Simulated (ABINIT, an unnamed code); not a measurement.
# A GW chain in ABINIT: Na2H6Pt (Fm-3m), part 2 of 3

How does a plane-wave GW calculation on Na2H6Pt (Fm-3m) run from the first input to the gap?

ABINIT 10.8.3.22 (patched build); LDA and many-body steps on it, plane waves. Known limits of the many-body steps: not at the basis limit; no spin polarisation; d states lean on the start; no spin-orbit coupling; coarse k mesh.

So far. Step 2 (Ground state): The gap is indirect, with the least direct gap 0.81 eV higher.

**3. Bands along the symmetry lines**

Level of this step: DFT, LDA, plane waves, norm-conserving pseudopotentials (ABINIT).

The cheap functional maps the bands first; the places of the edges decide which points the dearer methods must see.

Contents of run.abi:

```
acell 3*1.0 Angstrom
rprim 
  0.000000000000 3.629315950000 3.629315950000
  3.629315950000 0.000000000000 3.629315950000
  3.629315950000 3.629315950000 0.000000000000
ntypat 3
znucl 11 1 78
natom 9
typat 1 1 2 2 2 2 2 2 3
xred 
  0.750000000000 0.750000000000 0.750000000000
  0.250000000000 0.250000000000 0.250000000000
  0.774464350000 0.774464350000 0.225535650000
  0.225535650000 0.774464350000 0.225535650000
  0.774464350000 0.225535650000 0.225535650000
  0.225535650000 0.225535650000 0.774464350000
  0.774464350000 0.225535650000 0.774464350000
  0.225535650000 0.774464350000 0.774464350000
  0.000000000000 0.000000000000 0.000000000000
pp_dirpath "pseudos"
pseudos "Na.upf, H.upf, Pt.upf"
ecut 38
iscf -2
irdden 1
kptopt 0
nkpt 26
kpt 
  0.00000000 0.00000000 0.00000000
  0.12500000 0.00000000 0.12500000
  0.25000000 0.00000000 0.25000000
  0.37500000 0.00000000 0.37500000
  0.50000000 0.00000000 0.50000000
  0.53125000 0.06250000 0.53125000
  0.56250000 0.12500000 0.56250000
  0.59375000 0.18750000 0.59375000
  0.62500000 0.25000000 0.62500000
  0.37500000 0.37500000 0.75000000
  0.28125000 0.28125000 0.56250000
  0.18750000 0.18750000 0.37500000
  0.09375000 0.09375000 0.18750000
  0.00000000 0.00000000 0.00000000
  0.12500000 0.12500000 0.12500000
  0.25000000 0.25000000 0.25000000
  0.37500000 0.37500000 0.37500000
  0.50000000 0.50000000 0.50000000
  0.50000000 0.43750000 0.56250000
  0.50000000 0.37500000 0.62500000
  0.50000000 0.31250000 0.68750000
  0.50000000 0.25000000 0.75000000
  0.50000000 0.18750000 0.68750000
  0.50000000 0.12500000 0.62500000
  0.50000000 0.06250000 0.56250000
  0.50000000 0.00000000 0.50000000
istwfk *1
nband 28
nbdbuf 2
tolwfr 1e-08
nstep 40
prtwf 0
prtvol 0
indata_prefix "in"
outdata_prefix "out"
tmpdata_prefix "tmp"
```

Started as:

```bash
> abinit run.abi > log
```

Numbers of over 12 decimals in the logs are rounded to 6 here.

Output:

```text
.Version 10.8.3.22 of ABINIT. v10.8.2 released Aug 2026.

 Symmetries : space group Fm -3 m (#225); Bravais cF (face-center cubic)
[... echo of the input left out ...]
== DATASET  1 ==================================================================
-   mpi_nproc: 1, omp_nthreads: -1 (-1 if OMP is not activated)

--- !DatasetInfo
iteration_state: {dtset: 1, }
dimensions: {natom: 9, nkpt: 26, mband: 28, nsppol: 1, nspinor: 1, nspden: 1, mpw: 7261, }
cutoff_energies: {ecut:  38.0, pawecutdg:  -1.0, }
electrons: {nelect:   4.20000000E+01, charge:   0.00000000E+00, occopt:   1.00000000E+00, tsmear:   1.00000000E-02, }

 Real(R)+Recip(G) space primitive vectors, cartesian coordinates (Bohr,Bohr^-1):
 R(1)=  0.0000000  6.8584132  6.8584132  G(1)= -0.0729032  0.0729032  0.0729032
 R(2)=  6.8584132  0.0000000  6.8584132  G(2)=  0.0729032 -0.0729032  0.0729032
 R(3)=  6.8584132  6.8584132  0.0000000  G(3)=  0.0729032  0.0729032 -0.0729032
 Unit cell volume ucvol=  6.4520976E+02 bohr^3
 Angles (23,13,12)=  6.00000000E+01  6.00000000E+01  6.00000000E+01 degrees

 getcut: wavevector=  0.0000  0.0000  0.0000  ngfft=  54  54  54
         ecut(hartree)=     38.000   => boxcut(ratio)=   2.00700

--- Pseudopotential description ------------------------------------------------
- Na Generated using ONCVPSP code by D. R. Hamann
- 11.00000   9.00000  180309                  znucl, zion, pspdat
12 -1012 1 -1 1968                            pspcod,pspxc,lmax,lloc,mmax
     nproj     2     2     0     0
  pspatm : epsatm=    9.37365322
         --- l  ekb(1:nproj) -->
             0    2.664741   -0.674314
             1   -6.796556   -2.419774
 pspatm: atomic psp has been read  and splines computed

- H Generated using ONCVPSP code by D. R. Hamann
-  1.00000   1.00000  180309                  znucl, zion, pspdat
12 -1012 1 -1 1180                            pspcod,pspxc,lmax,lloc,mmax
     nproj     2     1     0     0
  pspatm : epsatm=    0.35439867
         --- l  ekb(1:nproj) -->
             0   -1.665338   -0.519510
             1   -0.275071
 pspatm: atomic psp has been read  and splines computed

- Pt Generated using ONCVPSP code by D. R. Hamann
- 78.00000  18.00000  180309                  znucl, zion, pspdat
12 -1012 3 -1 1340                            pspcod,pspxc,lmax,lloc,mmax
     nproj     2     2     2     2
  pspatm : epsatm=   26.53268550
         --- l  ekb(1:nproj) -->
[...]
pspatm: atomic psp has been read  and splines computed

--------------------------------------------------------------------------------

================================================================================
 prteigrs : about to open file out_EIG
 Non-SCF case, kpt    1 (  0.00000  0.00000  0.00000), residuals and eigenvalues=
  3.65E-09  2.03E-09  3.12E-09  5.18E-09  2.28E-09  2.85E-09  1.73E-09  3.23E-09
[...]
Non-SCF case, kpt   26 (  0.50000  0.00000  0.50000), residuals and eigenvalues=
[...]
-1.7843E-01 -1.5772E-01 -1.4913E-01 -5.2532E-02 -4.8561E-02 -3.7281E-02
 -3.7281E-02 -1.8593E-02 -1.8593E-02  1.3263E-01  2.5621E-01  3.0497E-01
[...]
--- !ResultsGS
iteration_state: {dtset: 1, }
comment   : Summary of ground state results
lattice_vectors:
- [  0.0000000,   6.8584132,   6.8584132, ]
- [  6.8584132,   0.0000000,   6.8584132, ]
- [  6.8584132,   6.8584132,   0.0000000, ]
lattice_lengths: [   9.69926,    9.69926,    9.69926, ]
lattice_angles: [ 60.000,  60.000,  60.000, ] # degrees, (23, 13, 12)
lattice_volume:   6.4520976E+02
convergence: {deltae:  0.000E+00, res2:  0.000E+00, residm:  9.981E-09, diffor:  0.000E+00, }
etotal    :  -2.25490342E+02
entropy   :   0.00000000E+00
fermie    :   1.13493423E-02
cartesian_stress_tensor: null
pressure_GPa: null
xred      :
- [  7.5000E-01,   7.5000E-01,   7.5000E-01, Na]
- [  2.5000E-01,   2.5000E-01,   2.5000E-01, Na]
- [  7.7446E-01,   7.7446E-01,   2.2554E-01,  H]
- [  2.2554E-01,   7.7446E-01,   2.2554E-01,  H]
- [  7.7446E-01,   2.2554E-01,   2.2554E-01,  H]
- [  2.2554E-01,   2.2554E-01,   7.7446E-01,  H]
- [  7.7446E-01,   2.2554E-01,   7.7446E-01,  H]
- [  2.2554E-01,   7.7446E-01,   7.7446E-01,  H]
- [  0.0000E+00,   0.0000E+00,   0.0000E+00, Pt]
cartesian_forces: null
force_length_stats: {min: null, max: null, mean: null, }

 Integrated electronic density in atomic spheres:
 ------------------------------------------------
 Atom  Sphere_radius  Integrated_density
[...]
================================================================================

 ----iterations are completed or convergence reached----

 Mean square residual over all n,k,spin=   48.824E-10; max=  99.815E-10
 reduced coordinates (array xred) for    9 atoms
[...]
0.225535650000      0.774464350000      0.774464350000
       0.000000000000      0.000000000000      0.000000000000

 cartesian coordinates (angstrom) at end:
[...]
length scales=  1.889726125908  1.889726125908  1.889726125908 bohr
              =  1.000000000000  1.000000000000  1.000000000000 angstroms
 prteigrs : about to open file out_EIG
 Eigenvalues (hartree) for nkpt=  26  k points:
 kpt#   1, nband= 28, wtk=  1.00000, kpt=  0.0000  0.0000  0.0000 (reduced coord)
[...]
kpt#   2, nband= 28, wtk=  1.00000, kpt=  0.1250  0.0000  0.1250 (reduced coord)
[...]
kpt#   3, nband= 28, wtk=  1.00000, kpt=  0.2500  0.0000  0.2500 (reduced coord)
[...]
kpt#  25, nband= 28, wtk=  1.00000, kpt=  0.5000  0.0625  0.5625 (reduced coord)
[...]
0.32580    0.39309    0.39494    0.40833
 kpt#  26, nband= 28, wtk=  1.00000, kpt=  0.5000  0.0000  0.5000 (reduced coord)
[...]
-0.77466   -0.77360   -0.77360   -0.77350   -0.17843   -0.15772   -0.14913   -0.05253
  -0.04856   -0.03728   -0.03728   -0.01859   -0.01859    0.13263    0.25621    0.30497
   0.32789    0.39355    0.39355    0.41493

== END DATASET(S) ==============================================================
================================================================================

 -outvars: echo values of variables after computation  --------
            nband          28
             nkpt          26
          spgroup         225
 [... the other variables as echoed above ...]

 Calculation completed.
```

This step gave:

| Item | Value |
| --- | --- |
| gap | 3.283 eV |
| k of the valence top | 0.1875, 0.1875, 0.375 |
| k of the conduction bottom | 0.5, 0, 0.5 |
| least direct gap | 4.115 eV |

The gap is 3.283 eV, −0.017 eV from the run before at this level.

Electronic bands along the path, in eV, zero at the top of the highest filled band:

```
    point  band 18  band 19  band 20  band 21  band 22  band 23  band 24  band 25
        Γ    -1.52    -0.25    -0.25    -0.25     5.58     7.25     7.25     8.20
  halfway    -1.47    -0.95    -0.51    -0.51     4.61     7.17     7.33     7.53
        X    -1.34    -1.34    -0.83    -0.83     3.28     6.65     7.97     8.60
  halfway    -1.35    -1.30    -0.98    -0.75     3.52     6.79     7.52     8.49
        U    -1.36    -1.25    -1.17    -0.53     4.05     6.71     7.20     8.23
jump to K    -1.36    -1.25    -1.17    -0.53     4.05     6.71     7.20     8.23
  halfway    -1.46    -1.35    -0.57     0.00     5.67     5.89     7.02     7.64
        Γ    -1.52    -0.25    -0.25    -0.25     5.58     7.25     7.25     8.20
  halfway    -1.48    -1.23    -0.15    -0.15     6.17     6.17     6.49     7.61
        L    -1.43    -1.43    -0.06    -0.06     5.60     5.60     6.62     6.95
  halfway    -1.41    -1.40    -0.63    -0.31     4.82     5.87     7.38     7.83
        W    -1.34    -1.09    -1.09    -0.96     4.48     6.06     7.63     7.63
  halfway    -1.34    -1.27    -0.91    -0.90     3.75     6.92     7.09     8.35
        X    -1.34    -1.34    -0.83    -0.83     3.28     6.65     7.97     8.60
```

**4. Empty states on the mesh, 2×2×2 mesh, 192 bands**

The sums over transitions need many empty states on a uniform mesh; this step solves for them.

Contents of run.abi:

```
acell 3*1.0 Angstrom
rprim 
  0.000000000000 3.629315950000 3.629315950000
  3.629315950000 0.000000000000 3.629315950000
  3.629315950000 3.629315950000 0.000000000000
ntypat 3
znucl 11 1 78
natom 9
typat 1 1 2 2 2 2 2 2 3
xred 
  0.750000000000 0.750000000000 0.750000000000
  0.250000000000 0.250000000000 0.250000000000
  0.774464350000 0.774464350000 0.225535650000
  0.225535650000 0.774464350000 0.225535650000
  0.774464350000 0.225535650000 0.225535650000
  0.225535650000 0.225535650000 0.774464350000
  0.774464350000 0.225535650000 0.774464350000
  0.225535650000 0.774464350000 0.774464350000
  0.000000000000 0.000000000000 0.000000000000
pp_dirpath "pseudos"
pseudos "Na.upf, H.upf, Pt.upf"
ecut 38
ngkpt 2 2 2
nshiftk 1
shiftk 0 0 0
kptopt 1
chksymbreak 0
iscf -2
irdden 1
istwfk *1
nband 192
nbdbuf 16
tolwfr 1e-09
nstep 60
prtvol 0
indata_prefix "in"
outdata_prefix "out"
tmpdata_prefix "tmp"
```

Started as:

```bash
> abinit run.abi > log
```

Output:

```text
.Version 10.8.3.22 of ABINIT. v10.8.2 released Aug 2026.

 Symmetries : space group Fm -3 m (#225); Bravais cF (face-center cubic)
[... echo of the input left out ...]
== DATASET  1 ==================================================================
-   mpi_nproc: 1, omp_nthreads: -1 (-1 if OMP is not activated)

--- !DatasetInfo
iteration_state: {dtset: 1, }
dimensions: {natom: 9, nkpt: 3, mband: 192, nsppol: 1, nspinor: 1, nspden: 1, mpw: 7239, }
cutoff_energies: {ecut:  38.0, pawecutdg:  -1.0, }
electrons: {nelect:   4.20000000E+01, charge:   0.00000000E+00, occopt:   1.00000000E+00, tsmear:   1.00000000E-02, }

 Real(R)+Recip(G) space primitive vectors, cartesian coordinates (Bohr,Bohr^-1):
 R(1)=  0.0000000  6.8584132  6.8584132  G(1)= -0.0729032  0.0729032  0.0729032
 R(2)=  6.8584132  0.0000000  6.8584132  G(2)=  0.0729032 -0.0729032  0.0729032
 R(3)=  6.8584132  6.8584132  0.0000000  G(3)=  0.0729032  0.0729032 -0.0729032
 Unit cell volume ucvol=  6.4520976E+02 bohr^3
 Angles (23,13,12)=  6.00000000E+01  6.00000000E+01  6.00000000E+01 degrees

 getcut: wavevector=  0.0000  0.0000  0.0000  ngfft=  54  54  54
         ecut(hartree)=     38.000   => boxcut(ratio)=   2.00700

--- Pseudopotential description ------------------------------------------------
- Na Generated using ONCVPSP code by D. R. Hamann
- 11.00000   9.00000  180309                  znucl, zion, pspdat
12 -1012 1 -1 1968                            pspcod,pspxc,lmax,lloc,mmax
     nproj     2     2     0     0
  pspatm : epsatm=    9.37365322
         --- l  ekb(1:nproj) -->
             0    2.664741   -0.674314
             1   -6.796556   -2.419774
 pspatm: atomic psp has been read  and splines computed

- H Generated using ONCVPSP code by D. R. Hamann
-  1.00000   1.00000  180309                  znucl, zion, pspdat
12 -1012 1 -1 1180                            pspcod,pspxc,lmax,lloc,mmax
     nproj     2     1     0     0
  pspatm : epsatm=    0.35439867
         --- l  ekb(1:nproj) -->
             0   -1.665338   -0.519510
             1   -0.275071
 pspatm: atomic psp has been read  and splines computed

- Pt Generated using ONCVPSP code by D. R. Hamann
- 78.00000  18.00000  180309                  znucl, zion, pspdat
12 -1012 3 -1 1340                            pspcod,pspxc,lmax,lloc,mmax
     nproj     2     2     2     2
  pspatm : epsatm=   26.53268550
         --- l  ekb(1:nproj) -->
[...]
pspatm: atomic psp has been read  and splines computed

--------------------------------------------------------------------------------

================================================================================
 prteigrs : about to open file out_EIG
 Non-SCF case, kpt    1 (  0.00000  0.00000  0.00000), residuals and eigenvalues=
  6.51E-10  3.10E-10  7.00E-10  8.13E-10  2.55E-10  2.69E-10  1.29E-10  1.62E-10
  1.42E-10  1.50E-10  1.53E-10  1.62E-10  8.10E-10  2.17E-10  2.63E-10  1.51E-10
  3.39E-10  4.37E-10  4.53E-11  3.69E-10  9.23E-10  3.44E-11  1.13E-10  1.76E-10
[...]
-3.5674E+00 -1.8786E+00 -1.8786E+00 -1.8786E+00 -1.7843E+00 -1.7842E+00
 -7.7452E-01 -7.7452E-01 -7.7452E-01 -7.7369E-01 -7.7369E-01 -7.7369E-01
 -2.1577E-01 -1.5236E-01 -1.5236E-01 -4.4000E-02 -4.4000E-02 -4.4000E-02
[...]
2.8472E+00  2.8575E+00  2.8575E+00  2.8575E+00  2.8643E+00  2.8643E+00
  2.8643E+00  3.0408E+00  3.0441E+00  3.0920E+00  3.0952E+00  3.0976E+00
 prteigrs : prtvol=0 or 1, do not print more k-points.

--- !ResultsGS
iteration_state: {dtset: 1, }
comment   : Summary of ground state results
lattice_vectors:
- [  0.0000000,   6.8584132,   6.8584132, ]
- [  6.8584132,   0.0000000,   6.8584132, ]
- [  6.8584132,   6.8584132,   0.0000000, ]
lattice_lengths: [   9.69926,    9.69926,    9.69926, ]
lattice_angles: [ 60.000,  60.000,  60.000, ] # degrees, (23, 13, 12)
lattice_volume:   6.4520976E+02
convergence: {deltae:  0.000E+00, res2:  0.000E+00, residm:  9.819E-10, diffor:  0.000E+00, }
etotal    :  -2.25490342E+02
entropy   :   0.00000000E+00
fermie    :   1.13493423E-02
cartesian_stress_tensor: null
pressure_GPa: null
xred      :
- [  7.5000E-01,   7.5000E-01,   7.5000E-01, Na]
- [  2.5000E-01,   2.5000E-01,   2.5000E-01, Na]
- [  7.7446E-01,   7.7446E-01,   2.2554E-01,  H]
- [  2.2554E-01,   7.7446E-01,   2.2554E-01,  H]
- [  7.7446E-01,   2.2554E-01,   2.2554E-01,  H]
- [  2.2554E-01,   2.2554E-01,   7.7446E-01,  H]
- [  7.7446E-01,   2.2554E-01,   7.7446E-01,  H]
- [  2.2554E-01,   7.7446E-01,   7.7446E-01,  H]
- [  0.0000E+00,   0.0000E+00,   0.0000E+00, Pt]
cartesian_forces: null
force_length_stats: {min: null, max: null, mean: null, }

 Integrated electronic density in atomic spheres:
 ------------------------------------------------
 Atom  Sphere_radius  Integrated_density
[...]
================================================================================

 ----iterations are completed or convergence reached----

 Mean square residual over all n,k,spin=   32.546E-11; max=  98.193E-11
 reduced coordinates (array xred) for    9 atoms
[...]
0.225535650000      0.774464350000      0.774464350000
       0.000000000000      0.000000000000      0.000000000000

 cartesian coordinates (angstrom) at end:
    1      5.443974     5.443974     5.443974
    2      1.814658     1.814658     1.814658
    3      3.629316     3.629316     5.621552
[...]
8      5.621552     3.629316     3.629316
    9      0.000000     0.000000     0.000000
 length scales=  1.889726125908  1.889726125908  1.889726125908 bohr
              =  1.000000000000  1.000000000000  1.000000000000 angstroms
 prteigrs : about to open file out_EIG
 Eigenvalues (hartree) for nkpt=   3  k points:
 kpt#   1, nband=192, wtk=  0.12500, kpt=  0.0000  0.0000  0.0000 (reduced coord)
[...]
2.82422    2.82422    2.83286    2.84716    2.84716    2.85753    2.85753    2.85753
   2.86428    2.86428    2.86428    3.04082    3.04408    3.09197    3.09518    3.09763
 prteigrs : prtvol=0 or 1, do not print more k-points.

== END DATASET(S) ==============================================================
================================================================================

 -outvars: echo values of variables after computation  --------
            nband         192
             nkpt           3
          spgroup         225
 [... the other variables as echoed above ...]

 Calculation completed.
```

Numbers from this step:

| Property | Result |
| --- | --- |
| gap | 3.341 eV |
| k of the valence top | 0.5, 0, 0 |
| k of the conduction bottom | 0.5, 0.5, 0 |
| least direct gap | 4.115 eV |
| k points computed | 3 |
| lowest point of the top converged band, above the valence top | 75.9247 eV |

On this mesh the gap is 3.341 eV. The earlier step found 3.300 eV, so this mesh misses an edge.

**5. Screening, 2×2×2 mesh, 176 bands, screening to 176.9 eV**

The RPA dielectric matrix is built and inverted for each q.

This step: RPA screening on LDA, plane waves, norm-conserving pseudopotentials.

Edit run.abi of step 4 so:

```diff
@@ -27,10 +27,11 @@
 chksymbreak 0
-iscf -2
-irdden 1
 istwfk *1
-nband 192
-nbdbuf 16
-tolwfr 1e-09
-nstep 60
-prtvol 0
+occopt 1
+irdwfk 1
+optdriver 3
+nband 176
+ecuteps 6.5
+inclvkb 2
+awtr 1
+symchi 1
 indata_prefix "in"
```

Started as:

```bash
> abinit run.abi > log
```

Output:

```text
.Version 10.8.3.22 of ABINIT. v10.8.2 released Aug 2026.

 Symmetries : space group Fm -3 m (#225); Bravais cF (face-center cubic)
[... echo of the input left out ...]
== DATASET  1 ==================================================================
-   mpi_nproc: 1, omp_nthreads: -1 (-1 if OMP is not activated)

--- !DatasetInfo
iteration_state: {dtset: 1, }
dimensions: {natom: 9, nkpt: 3, mband: 176, nsppol: 1, nspinor: 1, nspden: 1, mpw: 7239, }
cutoff_energies: {ecut:  38.0, pawecutdg:  -1.0, }
electrons: {nelect:   4.20000000E+01, charge:   0.00000000E+00, occopt:   1.00000000E+00, tsmear:   1.00000000E-02, }

 SCREENING: Calculation of the susceptibility and dielectric matrices

 Based on a program developped by R.W. Godby, V. Olevano, G. Onida, and L. Reining.
 Incorporated in ABINIT by V. Olevano, G.-M. Rignanese, and M. Torrent.
.Using double precision arithmetic ; gwpc =  8

[... cell and pseudopotentials left out ...]
--------------------------------------------------------------------------------

 ==== K-mesh for the wavefunctions ====
 Number of points in the irreducible wedge :     3
[... list of points left out ...]
 Together with 48 symmetry operations and time-reversal symmetry
 yields     8 points in the full Brillouin Zone.

 ==== Q-mesh for the screening function ====
 Number of points in the irreducible wedge :     3
[... list of points left out ...]
 Together with 48 symmetry operations and time-reversal symmetry
 yields     8 points in the full Brillouin Zone.

 setmesh: FFT mesh size selected  =    40x   40x   40
          total number of points  =        64000

 vcoul_init : cutoff-mode = AUXILIARY_FUNCTION
 q-points for optical limit:   1
     1)      0.000010    0.000020    0.000030

- screening: taking advantage of time-reversal symmetry
- Maximum band index for partially occupied states nbvw = 21
- Remaining bands to be divided among processors   nbcw = 155
- Number of bands treated by each node ~155

 Number of electrons calculated from density =   42.0000; Expected =   42.0000
 average of density, n =  0.065095
 r_s =    1.5421
 omega_plasma =   24.6110 [eV]

 calculating chi0 at frequencies [eV] :
  1    0.000000E+00    0.000000E+00
  2    0.000000E+00    2.461103E+01

--------------------------------------------------------------------------------
  q-point number  1        q = ( 0.000000, 0.000000, 0.000000) [r.l.u.]
--------------------------------------------------------------------------------
[... chi0 elements left out ...]
 For q-point:  0.000010 0.000020 0.000030
  dielectric constant =   4.1184
  dielectric constant without local fields =   5.1246

  Average fulfillment of the sum rule on Im[epsilon] for q-point    1 :     65.38  [%]
[... wings left out ...]
  q-point number  2        q = ( 0.500000, 0.000000, 0.000000) [r.l.u.]
--------------------------------------------------------------------------------
[... chi0 elements left out ...]
  Average fulfillment of the sum rule on Im[epsilon] for q-point    2 :     70.31  [%]

 [... 1 further q-points ...]
```

This step gave:

- ε∞ with local fields, on this mesh, along the program's q direction: 4.118
- the same without local fields: 5.125
- plasma frequency: 24.61 eV
- plane waves in the screening matrix: 531

Local fields lower ε∞ by 20 %. On a Γ-centred mesh this coarse the value itself is usually too large, while a short band sum pulls it down.

(Part 2 of 3 ends here.)

[Paths, hosts, dates, memory and timing lines, banners, echoed tables and standing remarks are left out of the program output.]

[Logs are printed without paths, hosts, clocks, repeated set-up lines and the standing remarks that a program may print on its own settings, such as how far it seeks lower states.]

[Runs of the session that timed out or met a known fault of the program may be left out.]

[Hosts, paths, dates, database ids (printed as entryN), source tags and the programs' standing remarks are cut or masked in the printed files.]

[G0W0 gaps are taken among the corrected bands and points alone; a level outside them can change the order at an edge.]

[Where the unnamed code stands beside ABINIT at settings called matched, ABINIT's density can come from a denser mesh and the files from another edition; pairs whose starting gaps differed by over 0.03 eV were left out, so agreement reads better than it is.]
